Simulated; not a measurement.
# Mg2Si (Fm-3m): band gap by G0W0 on HSE06, part 2 of 2

How far does one-shot GW move the HSE06 gap of Mg2Si (Fm-3m)?

HSE06, then G0W0 on it, plane waves, PAW. Known limits of the many-body steps: finite bands, screening cutoff and k mesh; no spin-orbit coupling in G0W0.

So far. Step 2 (The starting point: HSE06): Over mesh and listed points the gap is 0.573 eV, from k = Γ to k = (0.500, 0.000, 0.500). The least direct gap found is 2.532 eV, at k = Γ.

In doubt: masses and optical values from hybrid runs of this build are listed as unsure (step 3), which bears on the screening that GW takes from such a start.

### 3. The quasiparticle correction

G0W0 replaces the xc potential by a self-energy built once from the orbitals of the start. Levels are corrected in the window of bands that the input names, at points of the mesh.

This step: G0W0 on HSE06, plane waves, PAW; PAW set soft_1.

input.yaml reads:

```yaml
crystal:
  lattice:
    - [0.0, 3.175, 3.175]
    - [3.175, 0.0, 3.175]
    - [3.175, 3.175, 0.0]
  atoms:
    - { symbol: Mg, position: [0.25, 0.25, 0.25] }
    - { symbol: Mg, position: [0.75, 0.75, 0.75] }
    - { symbol: Si, position: [0.0, 0.0, 0.0] }
kpoints:
  mp_grid: { grid: [4, 4, 4] }
hamiltonian:
  xc: hse06
  pseudopotentials: { kind: paw, paw: { folder: soft_1 } }
scf:
  occupations: { method: fixed }
gw:
  n_empty_bands: 191
  ecut_chi: 120
  qp_bands: [v2, c2]
  qp_kpoints: band_edges
  screening: { model: contour_deformation }
```

Started as:

```bash
$ dft run input.yaml --threads 3 --pin off --max-ram 92160MiB --backend cuda --events-out ev --progress --plain --runs-dir out --devices 1 --max-vram 13GiB
```

Numbers of over 12 decimals in the logs are rounded to 6 here.

Log:

```text
GPUs: using 1 of 1 available (devices: 1).
[...]
GPU FFT provider: cuFFT
GPU libraries: cuBLAS 13.8.2, cuFFT 12.4.0, cuSOLVER 12.3.4
Crystal: 3 atoms, lattice volume = 64.012 Å³
Basis set: ecut = 420 eV, 1243 PW (Γ)
Bands: 16, of which v1, the nominal top of the filled ones, is band 12 counted from 1 (11 counted from 0)
Symmetry: 48 space group operations
[...]
k-points: 8 of 64
[...]
GPU buffer pool allocated for 32768 grid points (all kernels)
[...]
SCF iter   1: F=—  HF=-4484.024448 eV  |F-HF|=—  |Δ(HF+E_count)|=         —  Δρ=3.03e-2  dr2=1.26e0  ethr=1.00e-1  ⟨swp⟩=7.1  Hψ=424  notcnv=0
[...]
SCF iter   5: F=-4483.728886 eV  HF=-4483.728885 eV  |F-HF|=1.70e-6  |Δ(HF+E_count)|=   2.83e-5  Δρ=8.10e-5  dr2=2.13e-6  ethr=2.53e-7  ⟨swp⟩=4.8  Hψ=440  notcnv=0  defer=1
SCF 1 stopped early in 5 iterations: F = -4483.728886 eV  dr2 = 2.13e-6
[...]
GPU FFT provider: cuFFT
GPU libraries: cuBLAS 13.8.2, cuFFT 12.4.0, cuSOLVER 12.3.4
[...]
GPU buffer pool allocated for 32768 grid points (all kernels)
[...]
Frozen-core exchange: fock
SCF iter   1: F=—  HF=-4484.867302 eV  |F-HF|=—  |Δ(HF+E_count)|=         —  Δρ=3.83e-3  dr2=4.50e-3  ethr=8.87e-8  ⟨swp⟩=7.0  Hψ=716  notcnv=0
[...]
SCF iter   6: F=-4484.866440 eV  HF=-4484.866441 eV  |F-HF|=9.57e-7  |Δ(HF+E_count)|=   3.94e-5  Δρ=3.80e-5  dr2=1.41e-6  ethr=6.16e-11  ⟨swp⟩=5.5  Hψ=597  notcnv=0
SCF 2 stopped early in 6 iterations: F = -4484.866440 eV  dr2 = 1.41e-6
hybrid outer 1: dexx = +3.472e-3 eV, tail = 4.49e-5 eV
GPU FFT provider: cuFFT
GPU libraries: cuBLAS 13.8.2, cuFFT 12.4.0, cuSOLVER 12.3.4
GPU buffer pool allocated for 32768 grid points (all kernels)
[...]
Frozen-core exchange: fock
SCF iter   1: F=—  HF=-4484.866282 eV  |F-HF|=—  |Δ(HF+E_count)|=         —  Δρ=3.06e-5  dr2=6.13e-7  ethr=9.35e-7  ⟨swp⟩=2.0  Hψ=288  notcnv=0
[...]
SCF iter   2: F=-4484.866282 eV  HF=-4484.866282 eV  |F-HF|=5.07e-9  |Δ(HF+E_count)|=   8.32e-8  Δρ=9.34e-6  dr2=4.87e-8  ethr=8.71e-11  ⟨swp⟩=2.1  Hψ=734  notcnv=0
SCF 3 converged in 2 iterations: F = -4484.866282 eV  dr2 = 4.87e-8
[...]
NSCF: frozen V_eff on 8 k-points
Exchange-term sweep: 0 of 8 (spin, k) points
Exchange-term sweep: 1 of 8 (spin, k) points
Exchange-term sweep: 2 of 8 (spin, k) points
Exchange-term sweep: 3 of 8 (spin, k) points
Exchange-term sweep: 4 of 8 (spin, k) points
Exchange-term sweep: 5 of 8 (spin, k) points
Exchange-term sweep: 6 of 8 (spin, k) points
Exchange-term sweep: 7 of 8 (spin, k) points
Exchange-term sweep: 8 of 8 (spin, k) points
G₀W₀ screening: q 1/8
[... further progress lines ...]
[...]
Free energy (F): -4484.866282 eV
Frozen-core exchange: fock
[...]
Internal energy: -4484.866282 eV  (E = F + TS)
E sigma→0 (E₀):  -4484.866282 eV
Fermi energy:    5.625892 eV
[...]
--- Band table (eV; the first three rows and the last of 8) ---
  k-point 0: bands = [... 8 lower, -4.5938, 5.6259, 5.6259, 5.6259, 8.1582, 8.7617]
  k-point 1: bands = [... 8 lower, -3.9834, 2.5761, 5.1550, 5.1550, 7.8809, 9.2399]
  k-point 2: bands = [... 8 lower, -2.9755, 0.3347, 4.8465, 4.8465, 7.4705, 8.7301]
  k-point 7: bands = [... 8 lower, -2.2884, 1.6608, 1.6608, 2.7205, 8.8073, 9.8816]
  guard bands above this table: 2 of the run's 16 bands. The solve was not asked for them (output.publish_guard_bands: true or output.eigenvalues: true publishes all)
--- G₀W₀: contour deformation, 8 samples at zero and on the imaginary axis and 2 off it, 64 q-points, 191 empty bands' worth ---
  eigenvalues of the whole cell's RPA ε∞ on this k-mesh (on a slab, of 1 + 4πα/V) = 18.1142, 18.1142, 18.1142; static W/v taken at q = 0 is 0.055205
  bands read: the sum over 203 bands ends inside a degenerate multiplet in 2 slots, whose members it reads at an even weight; the widest, k=0: bands 203 to 205 (counted from 1) at 1/3 each
  gw.qp_kpoints: band_edges: 6 of 8 stored k-points solved, in 1 pass; an edge of the gap read off the rows below is read off those points alone
    valence top: of the k-points left out ik 5 came nearest to being solved in a further pass, in band 12 (counted from 1, as in the quasiparticle table): it holds the edge there only if its correction is more favourable than any solved in that band by at least 0.794 eV; those differ by 0.089 eV
    conduction bottom: of the k-points left out ik 5 came nearest to being solved in a further pass, in band 13 (counted from 1, as in the quasiparticle table): it holds the edge there only if its correction is more favourable than any solved in that band by at least 1.761 eV; those differ by 0.060 eV
    ik  band        ε_KS         Σx   Σc(E_QP)       V_xc       Z   E_QP_lin       E_QP  E_QP is
     0    11      5.6259   -12.6241     0.7883   -11.5670  0.7647     5.3565     5.3571  root
     0    12      5.6259   -12.6241     0.7883   -11.5670  0.7647     5.3565     5.3571  root
     0    13      8.1582    -6.7213    -4.0477   -10.6004  0.7698     7.9901     7.9898  root
     0    14      8.7617    -5.6994    -3.8684    -9.4210  0.7678     8.6151     8.6148  root
     1    11      5.1550   -12.6448     0.9154   -11.4801  0.7620     4.9050     4.9057  root
     1    12      5.1550   -12.6448     0.9154   -11.4801  0.7620     4.9050     4.9057  root
     1    13      7.8809    -6.4153    -3.8600   -10.1456  0.7717     7.7513     7.7511  root
     1    14      9.2399    -5.2845    -4.0314    -9.1310  0.7633     9.0555     9.0550  root
     2    11      4.8465   -12.8203     1.0612   -11.5196  0.7591     4.6065     4.6071  root
     2    12      4.8465   -12.8203     1.0612   -11.5196  0.7591     4.6065     4.6071  root
     2    13      7.4705    -6.6715    -3.7779   -10.3376  0.7744     7.3588     7.3586  root
     2    14      8.7301    -4.8891    -3.9227    -8.6352  0.7674     8.5540     8.5536  root
     3    11      4.2415   -12.5983     1.2244   -11.1583  0.7541     4.0252     4.0258  root
     3    12      4.2415   -12.5983     1.2244   -11.1583  0.7541     4.0252     4.0258  root
     3    13      7.3615    -5.9857    -3.6491    -9.5267  0.7755     7.2535     7.2533  root
     3    14      7.8985    -4.4916    -3.8090    -8.0955  0.7740     7.6939     7.6933  root
     4    11      2.8087   -12.6580     1.6235   -10.9022  0.7362     2.6762     2.6764  root
     4    12      4.0030   -12.7305     1.3313   -11.1937  0.7513     3.7969     3.7975  root
     4    13      7.0883    -5.1747    -3.6136    -8.6402  0.7792     6.9404     6.9401  root
     4    14      9.3969    -5.4556    -4.1251    -9.3567  0.7576     9.1736     9.1729  root
     6    11      3.4562   -12.8754     1.5697   -11.1255  0.7439     3.2755     3.2760  root
     6    12      3.4562   -12.8754     1.5697   -11.1255  0.7439     3.2755     3.2760  root
     6    13      6.1987    -4.6654    -3.3919    -7.8974  0.7848     6.0391     6.0388  root
     6    14      6.5057    -6.1238    -3.4708    -9.5081  0.7791     6.4193     6.4192  root
```

It took 21 s on 1 × NVIDIA H100 80GB HBM3 (shared by 6 runs) with 3 threads of AMD EPYC 7R13 (Zen 3), shared host; peak memory 1.2 GiB.

This step gave:

```yaml
bands_summed: 203
rpa_eps_infinity_on_this_mesh_eigenvalues: 18.11, 18.11, 18.11
plane_waves_in_the_screening_matrix: 181
q_points_in_the_mesh: 64
g0w0_gap_over_the_corrected_points: 0.6816 eV
k_of_the_valence_top: 0, 0, 0
k_of_the_conduction_bottom: 0, -0.5, -0.5
starting_gap_on_the_mesh: 0.5728 eV
z_at_the_valence_top: 0.7647
z_at_the_conduction_bottom: 0.7848
least_direct_g0w0_gap_over_the_corrected_points: 2.633 eV
```

Over 6 of 8 irreducible mesh points the G0W0 gap is 0.682 eV, from k = Γ to k = (0.000, -0.500, -0.500). The HSE06 gap of this run on the mesh is 0.573 eV. The two states that bound the G0W0 gap lie that far apart at the start, so the correction of the gap is 0.682 − 0.573 = +0.109 eV.

Labels follow the order of the start: v1 is the top filled band, c1 the lowest empty one; levels that stay degenerate share a row, the window can cut a multiplet, doubted levels are not marked in this list, bands outside the window were not corrected, and the list may be a part of the corrected levels. The levels before and after the correction (eV, zero at the valence-band top of each column):

```tsv
	conduction bottom	valence top
HSE06	0.57	0.00
G0W0	0.68	0.00
```

```tsv
	level	occupation	energy (eV)
HSE06	Γ v2-v1	2	0.000
HSE06	Γ c1	0	2.532
HSE06	Γ c2	0	3.136
HSE06	(0 -0.5 -0.5) v2-v1	2	-2.170
HSE06	(0 -0.5 -0.5) c1	0	0.573
HSE06	(0 -0.5 -0.5) c2	0	0.880
G0W0	Γ v2-v1	2	0.000
G0W0	Γ c1	0	2.633
G0W0	Γ c2	0	3.258
G0W0	(0 -0.5 -0.5) v2-v1	2	-2.081
G0W0	(0 -0.5 -0.5) c1	0	0.682
G0W0	(0 -0.5 -0.5) c2	0	1.062
```

The parts of the quasiparticle energy for the two states that bound the G0W0 gap, in eV on the run's own scale (QP = start + Σx + Σc − Vxc, with Σc at the quasiparticle energy):

```tsv
edge	k	band	start	Σx	Σc	Vxc	Z	QP
valence top	Γ	11	5.626	−12.624	0.788	−11.567	0.765	5.357
conduction bottom	(0.000, -0.500, -0.500)	13	6.199	−4.665	−3.392	−7.897	0.785	6.039
```

For a hybrid start, Vxc holds its share of exact exchange.

### 4. Side by side

Each gap is the least one over the points named; times are wall times on shared hosts, not benchmarks. A G0W0 time includes the run's own self-consistent start. Runs with listed points see these and the mesh alone, so an edge that moves elsewhere is missed. Symmetry makes (0.500, 0.000, 0.500) and (0.000, -0.500, -0.500) one point.

```tsv
level	mesh	files, cutoff	bands summed, screening	points	gap (eV)	valence top	conduction bottom	least direct gap (eV)	time
HSE06	4×4×4	soft_1 PAW, 420 eV	-	mesh and listed points	0.573	Γ	(0.500, 0.000, 0.500)	2.532	12 s
G0W0@HSE06	4×4×4	soft_1 PAW, 420 eV	203, 120 eV	6 of 8 irreducible mesh points	0.682	Γ	(0.000, -0.500, -0.500)	2.633	21 s
```

### 5. What came out

- HSE06 gap over mesh and listed points: 0.573 eV, from k = Γ to k = (0.500, 0.000, 0.500)
- G0W0@HSE06 gap over 6 of 8 irreducible mesh points: 0.682 eV, from k = Γ to k = (0.000, -0.500, -0.500)
- GW settings: 4×4×4 mesh, 191 empty bands, screening to 120 eV, PAW set soft_1 files
- known limits: finite bands, screening cutoff and k mesh; no spin-orbit coupling in G0W0

**Reading.** Over 6 of 8 irreducible mesh points the G0W0 gap is 0.682 eV, from k = Γ to k = (0.000, -0.500, -0.500). The HSE06 gap of this run on the mesh is 0.573 eV. The two states that bound the G0W0 gap lie that far apart at the start, so the correction of the gap is 0.682 − 0.573 = +0.109 eV. The valence state moves by 5.357 − 5.626 = −0.269 eV and the conduction state by 6.039 − 6.199 = −0.160 eV, on the run's own scale; how far single levels stand from their limit in bands is not shown. Both edges that HSE06 shows over mesh and listed points lie at k points where levels were corrected. Levels at other points were not corrected, so a lower G0W0 gap elsewhere in the zone is not ruled out. No second run with other bands and screening cutoff is shown, so the distance to the basis limit is not known. On another start, G0W0@PBE runs of this series (4×4×4 mesh, soft_1 PAW; not shown as steps) give 0.373 eV with 79 bands and 60 eV, 0.504 eV with 203 bands and 120 eV and 0.547 eV with 423 bands and 200 eV. G0W0 on other starts in this series, not shown as steps and not all at these settings: 0.504 eV on PBE (4×4×4, soft_1 PAW, 203 bands, 120 eV) and 0.473 eV on LDA (4×4×4, soft_1 PAW, 203 bands, 120 eV). The G0W0 runs are scalar-relativistic. No pair of G0W0 runs that differ in the mesh alone is shown (4×4×4 is a supercell whose nearest images lie 18 Å apart), so the error from the mesh is not known here. G0W0 is shown with one set of atomic data (soft_1 PAW), so the error from the files is not known here.

[Paths, hosts, dates, memory and timing lines, banners, echoed tables and standing remarks are left out of the program output.]

[Logs are printed without paths, hosts, clocks, repeated set-up lines and the standing remarks that a program may print on its own settings, such as how far it seeks lower states.]

[Runs of the session that timed out or met a known fault of the program may be left out.]

[Cells called generated may have been cut or substituted from an entry of the Crystallography Open Database or the Materials Project.]

[Hosts, paths, dates, database ids (printed as entryN), source tags and the programs' standing remarks are cut or masked in the printed files.]

[Where an RPA ε∞ is given, it is that of the G0W0 mesh and is not shown converged in it. Names of k-points follow the symmetry that the program found, which can be lower than the space group named. Band edges on a path are those of the sampled points; other points can move an edge, and change direct to indirect where valleys lie close.]

[Hybrid gaps are those of their k-mesh and are not shown converged in it.]
